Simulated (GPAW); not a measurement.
All by GPAW, LDA, RPA, without spin-orbit coupling, without spin polarisation; meshes and broadenings differ.

**Question.** Order these by electronic dielectric constant ε∞ (mean of the axes), highest first.
A. BaO (Fm-3m), 20.8 Å³ an atom
B. TiO2 (I4_1/amd), 11.4 Å³ an atom
C. CaO (Fm-3m), 13.9 Å³ an atom
D. MgO (Fm-3m), 9.4 Å³ an atom

**Answer.** B (6.12), A (4.18), C (3.77), D (3.12).

For reference: TiO2, ε∞ = 6.28 along the first axis, strongest peak along the first axis at 4.15 eV; MgO, ε∞ = 3.12 along the first axis, strongest peak along the first axis at 10.89 eV; CaO, ε∞ = 3.77 along the first axis, strongest peak along the first axis at 9.39 eV; BaO, ε∞ = 4.18 along the first axis, strongest peak along the first axis at 7.70 eV.

Wall times in the study that this comes from, which may hold more runs than are used here (GPAW, LDA), all on 1 thread of Arm Neoverse V2, shared host:

| run | formula | atoms | k-mesh | cutoff | local-field cutoff | runs | wall time |
| --- | --- | --- | --- | --- | --- | --- | --- |
| SCF | TiO2 | 6 | 8×8×8 | 500 eV | – | 5 | 92 s to 2.2 min each |
| states at fixed density | TiO2 | 6 | 11×11×11 | 500 eV | – | 5 | 5.2 to 7.8 min each |
| dielectric function | TiO2 | 6 | 11×11×11 | 500 eV | 50 eV | 1 | 1.7 min |
| SCF | MgO | 2 | 9×9×9 | 500 eV | – | 1 | 4.4 s |
| states at fixed density | MgO | 2 | 14×14×14 | 500 eV | – | 1 | 22 s |
| dielectric function | MgO | 2 | 14×14×14 | 500 eV | 50 eV | 1 | 4.6 s |
| SCF | CaO | 2 | 8×8×8 | 400 eV | – | 1 | 3.3 s |
| states at fixed density | CaO | 2 | 16×16×16 | 400 eV | – | 2 | 24 s each |
| dielectric function | CaO | 2 | 16×16×16 | 400 eV | 30 eV | 1 | 5.8 s |
| SCF | BaO | 2 | 7×7×7 | 500 eV | – | 1 | 5 s |
| states at fixed density | BaO | 2 | 16×16×16 | 500 eV | – | 1 | 1.7 min |
| dielectric function | BaO | 2 | 16×16×16 | 500 eV | 80 eV | 1 | 15 s |
| states at fixed density | BaO | 2 | 8×8×8 | 500 eV | – | 1 | 20 s |

Each time is that of one step. Some steps read the files of earlier runs, which need not all be listed here.
